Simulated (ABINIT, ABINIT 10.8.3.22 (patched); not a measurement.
**BeS (F-43m): G0W0 with ABINIT, start to end**

Aim: the G0W0 gap of BeS (F-43m) on PBE, step by step.

Method: PBE and many-body steps on it, plane waves, in ABINIT 10.8.3.22 (patched build).

The database entry behind the starting cell differs from later determinations by our own check (0.1 to 0.3 % short, probably kX units), so it need not match the best structure at ambient conditions.

**1. The starting structure**

Symmetry: F-43m, No. 216, cubic system. Conventional cell: a = 4.850 Å, b = 4.850 Å, c = 4.850 Å, α = 90.00°, β = 90.00°, γ = 90.00°. Nearest to Be lie 4 S at 2.10 Å. Nearest to S lie 4 Be at 2.10 Å. Farther neighbours and most contacts between anions are not listed.

The cell and positions come from the Crystallography Open Database and are kept as given unless a step says otherwise.

**2. Ground state**

This step: ABINIT 10.8.3.22 (patched build); DFT, PBE, plane waves, norm-conserving pseudopotentials.

The ground-state density comes first.

The input, run.abi:

```
acell 3*1.0 Angstrom
rprim 
  0.000000000000 2.425000000000 2.425000000000
  2.425000000000 0.000000000000 2.425000000000
  2.425000000000 2.425000000000 -0.000000000000
ntypat 2
znucl 4 16
natom 2
typat 1 2
xred 
  0.000000000000 0.000000000000 0.000000000000
  0.250000000000 0.250000000000 0.250000000000
pp_dirpath "pseudos"
pseudos "Be.upf, S.upf"
ecut 38
ngkpt 8 8 8
nshiftk 1
shiftk 0 0 0
kptopt 1
chksymbreak 0
nband 10
occopt 1
tolvrs 1e-10
nstep 60
prtwf 0
optforces 0
optstress 0
indata_prefix "in"
outdata_prefix "out"
tmpdata_prefix "tmp"
```

On the command line:

```
> abinit run.abi > log
```

Numbers of over 12 decimals in the logs are rounded to 6 here.

The log of the run:

```text
.Version 10.8.3.22 of ABINIT. v10.8.2 released Aug 2026.

 Symmetries : space group F-4 3 m (#216); Bravais cF (face-center cubic)
================================================================================
 Values of the parameters that define the memory need of the present run
     intxc =       0    ionmov =       0      iscf =       7    lmnmax =       6
     lnmax =       6     mgfft =      36  mpssoang =       3    mqgrid =    3001
     natom =       2  nloc_mem =       1    nspden =       1   nspinor =       1
    nsppol =       1      nsym =      24    n1xccc =    2501    ntypat =       2
    occopt =       1   xclevel =       2
-    mband =          10        mffmem =           1         mkmem =          29
       mpw =        2180          nfft =       46656          nkpt =          29
================================================================================
  Rough estimation (10% accuracy) of disk space for files :
================================================================================

--------------------------------------------------------------------------------
------------- Echo of variables that govern the present computation ------------
--------------------------------------------------------------------------------
 -outvars: echo values of preprocessed input variables --------
            acell      1.8897261259E+00  1.8897261259E+00  1.8897261259E+00 Bohr

      chksymbreak           0
             ecut      3.80000000E+01 Hartree
-          fftalg         112

              ixc     -101130
              kpt      0.00000000E+00  0.00000000E+00  0.00000000E+00
                       1.25000000E-01  0.00000000E+00  0.00000000E+00
                       2.50000000E-01  0.00000000E+00  0.00000000E+00
                       3.75000000E-01  0.00000000E+00  0.00000000E+00
                       5.00000000E-01  0.00000000E+00  0.00000000E+00
                       1.25000000E-01  1.25000000E-01  0.00000000E+00
                       2.50000000E-01  1.25000000E-01  0.00000000E+00
                       3.75000000E-01  1.25000000E-01  0.00000000E+00
                       5.00000000E-01  1.25000000E-01  0.00000000E+00
   [... 18 further rows ...]
                      -3.75000000E-01  5.00000000E-01  1.25000000E-01
                      -2.50000000E-01  5.00000000E-01  2.50000000E-01
         kptrlatt        8    0    0      0    8    0      0    0    8
          kptrlen      5.18460405E+01
P           mkmem          29
            natom           2
            nband          10
            ngfft          36      36      36
             nkpt          29
            nstep          60
             nsym          24
           ntypat           2
              occ      2.000000  2.000000  2.000000  2.000000  2.000000  0.000000
                       0.000000  0.000000  0.000000  0.000000
        optforces           0
        optstress           0
            prtwf           0
            rprim      0.0000000000E+00  2.4250000000E+00  2.4250000000E+00
[...]
spgroup         216

           tolvrs      1.00000000E-10

             xred      0.0000000000E+00  0.0000000000E+00  0.0000000000E+00
[...]
znucl        4.00000   16.00000

================================================================================

 chkinp: Checking input parameters for consistency.

================================================================================
== DATASET  1 ==================================================================
-   mpi_nproc: 1, omp_nthreads: -1 (-1 if OMP is not activated)

--- !DatasetInfo
iteration_state: {dtset: 1, }
dimensions: {natom: 2, nkpt: 29, mband: 10, nsppol: 1, nspinor: 1, nspden: 1, mpw: 2180, }
cutoff_energies: {ecut:  38.0, pawecutdg:  -1.0, }
electrons: {nelect:   1.00000000E+01, charge:   0.00000000E+00, occopt:   1.00000000E+00, tsmear:   1.00000000E-02, }

 Real(R)+Recip(G) space primitive vectors, cartesian coordinates (Bohr,Bohr^-1):
 R(1)=  0.0000000  4.5825859  4.5825859  G(1)= -0.1091087  0.1091087  0.1091087
 R(2)=  4.5825859  0.0000000  4.5825859  G(2)=  0.1091087 -0.1091087  0.1091087
 R(3)=  4.5825859  4.5825859  0.0000000  G(3)=  0.1091087  0.1091087 -0.1091087
 Unit cell volume ucvol=  1.9246946E+02 bohr^3
 Angles (23,13,12)=  6.00000000E+01  6.00000000E+01  6.00000000E+01 degrees

 getcut: wavevector=  0.0000  0.0000  0.0000  ngfft=  36  36  36
         ecut(hartree)=     38.000   => boxcut(ratio)=   2.00180

--- Pseudopotential description ------------------------------------------------
- Be Generated using ONCVPSP code by D. R. Hamann
-  4.00000   4.00000  171031                  znucl, zion, pspdat
12 -101130 1 -1 1358                          pspcod,pspxc,lmax,lloc,mmax
     nproj     2     2     0
  pspatm : epsatm=    3.09777737
         --- l  ekb(1:nproj) -->
[...]
pspatm: atomic psp has been read  and splines computed

- S Generated using ONCVPSP code by D. R. Hamann
- 16.00000   6.00000  171031                  znucl, zion, pspdat
12 -101130 2 -1 1146                          pspcod,pspxc,lmax,lloc,mmax
     nproj     2     2     2
  pspatm : epsatm=    9.01821529
         --- l  ekb(1:nproj) -->
[...]
2   -3.547662   -0.986524
 pspatm: atomic psp has been read  and splines computed

   1.21159927E+02                                ecore*ucvol(ha*bohr**3)
--------------------------------------------------------------------------------

_setup2: Arith. and geom. avg. npw (full set) are    2154.486    2154.466

================================================================================

--- !BeginCycle
iteration_state: {dtset: 1, }
solver: {iscf: 7, nstep: 60, nline: 4, wfoptalg: 0, }
tolerances: {tolvrs: 1.00E-10, }

     iter   Etot(hartree)      deltaE(h)  residm     vres2
 ETOT  1  -25.055133766644    -2.506E+01 4.948E-02 1.829E+01
 ETOT  2  -25.069651560387    -1.452E-02 2.589E-03 1.810E+00
 ETOT  3  -25.069909014585    -2.575E-04 5.272E-04 7.820E-02
 ETOT  4  -25.069917782219    -8.768E-06 2.410E-04 1.248E-03
 ETOT  5  -25.069917860778    -7.856E-08 1.100E-04 4.469E-05
 ETOT  6  -25.069917862703    -1.925E-09 7.436E-05 8.136E-07
 ETOT  7  -25.069917862734    -3.044E-11 9.569E-05 5.788E-09
 ETOT  8  -25.069917862733     4.832E-13 6.185E-05 1.885E-10
 ETOT  9  -25.069917862735    -1.599E-12 7.665E-05 7.981E-12

 At SCF step    9       vres2   =  7.98E-12 < tolvrs=  1.00E-10 =>converged.

--- !ResultsGS
iteration_state: {dtset: 1, }
comment   : Summary of ground state results
lattice_vectors:
- [  0.0000000,   4.5825859,   4.5825859, ]
- [  4.5825859,   0.0000000,   4.5825859, ]
- [  4.5825859,   4.5825859,  -0.0000000, ]
lattice_lengths: [   6.48076,    6.48076,    6.48076, ]
lattice_angles: [ 60.000,  60.000,  60.000, ] # degrees, (23, 13, 12)
lattice_volume:   1.9246946E+02
convergence: {deltae: -1.599E-12, res2:  7.981E-12, residm:  7.665E-05, diffor:  0.000E+00, }
etotal    :  -2.50699179E+01
entropy   :   0.00000000E+00
fermie    :   1.40452550E-01
cartesian_stress_tensor: null
pressure_GPa: null
xred      :
- [  0.0000E+00,   0.0000E+00,   0.0000E+00, Be]
- [  2.5000E-01,   2.5000E-01,   2.5000E-01,  S]
cartesian_forces: null
force_length_stats: {min: null, max: null, mean: null, }

 Integrated electronic density in atomic spheres:
 ------------------------------------------------
 Atom  Sphere_radius  Integrated_density
    1        2.00000          3.18984406
    2        2.00000          4.04088644
================================================================================

 ----iterations are completed or convergence reached----

 Mean square residual over all n,k,spin=   36.626E-08; max=  76.654E-06
 reduced coordinates (array xred) for    2 atoms
       0.000000000000      0.000000000000      0.000000000000
       0.250000000000      0.250000000000      0.250000000000
 rms dE/dt=  0.0000E+00; max dE/dt=  0.0000E+00; dE/dt below (all hartree)
    1       0.000000000000      0.000000000000      0.000000000000
    2       0.000000000000      0.000000000000      0.000000000000

 cartesian coordinates (angstrom) at end:
    1      0.000000     0.000000     0.000000
    2      1.212500     1.212500     1.212500
 length scales=  1.889726125908  1.889726125908  1.889726125908 bohr
              =  1.000000000000  1.000000000000  1.000000000000 angstroms
 prteigrs : about to open file out_EIG
 Fermi (or HOMO) energy (hartree) =   0.14045   Average Vxc (hartree)=  -0.36590
 Eigenvalues (hartree) for nkpt=  29  k points:
 kpt#   1, nband= 10, wtk=  0.00195, kpt=  0.0000  0.0000  0.0000 (reduced coord)
  -3.49631   -0.36259    0.14045    0.14045    0.14045    0.34860    0.34860    0.34860
   0.35691    0.60540
 prteigrs : prtvol=0 or 1, do not print more k-points.

--- !EnergyTerms
iteration_state     : {dtset: 1, }
comment             : Components of total free energy in Hartree
kinetic             :  1.25773700079126E+01
hartree             :  3.78764935373911E+00
xc                  : -5.64138539611636E+00
Ewald energy        : -1.51064138871186E+01
psp_core            :  6.29502088146515E-01
local_psp           : -1.39704399532399E+01
non_local_psp       : -7.34620007605828E+00
total_energy        : -2.50699178627350E+01
total_energy_eV     : -6.82187218117900E+02
band_energy         : -7.38339146156937E+00

== END DATASET(S) ==============================================================
================================================================================

 -outvars: echo values of variables after computation  --------
           etotal     -2.5069917863E+01
            nband          10
             nkpt          29
          spgroup         216
 [... the other variables as echoed above ...]

 Calculation completed.
```

The job ended after 21 s (1 MPI rank of Intel Xeon Platinum 8375C at 2.90GHz (Ice Lake), shared host; peak memory 0.08 GiB).

Numbers from this step:

```yaml
total_energy: -682.1872 eV
gap: 3.114 eV
k_of_the_valence_top: 0, 0, 0
k_of_the_conduction_bottom: 0.5, 0.5, 0
least_direct_gap: 5.664 eV
```

The gap is indirect, with the least direct gap 2.55 eV higher.

[end of part 1 of 3]

[Paths, hosts, dates, memory and timing lines, banners, echoed tables and standing remarks are left out of the program output.]

[Logs are printed without paths, hosts, clocks, repeated set-up lines and the standing remarks that a program may print on its own settings, such as how far it seeks lower states.]

[Runs of the session that timed out or met a known fault of the program may be left out.]

[Hosts, paths, dates, database ids (printed as entryN), source tags and the programs' standing remarks are cut or masked in the printed files.]

[G0W0 gaps are taken among the corrected bands and points alone; a level outside them can change the order at an edge.]

[Where the unnamed code stands beside ABINIT at settings called matched, ABINIT's density can come from a denser mesh and the files from another edition; pairs whose starting gaps differed by over 0.03 eV were left out, so agreement reads better than it is.]
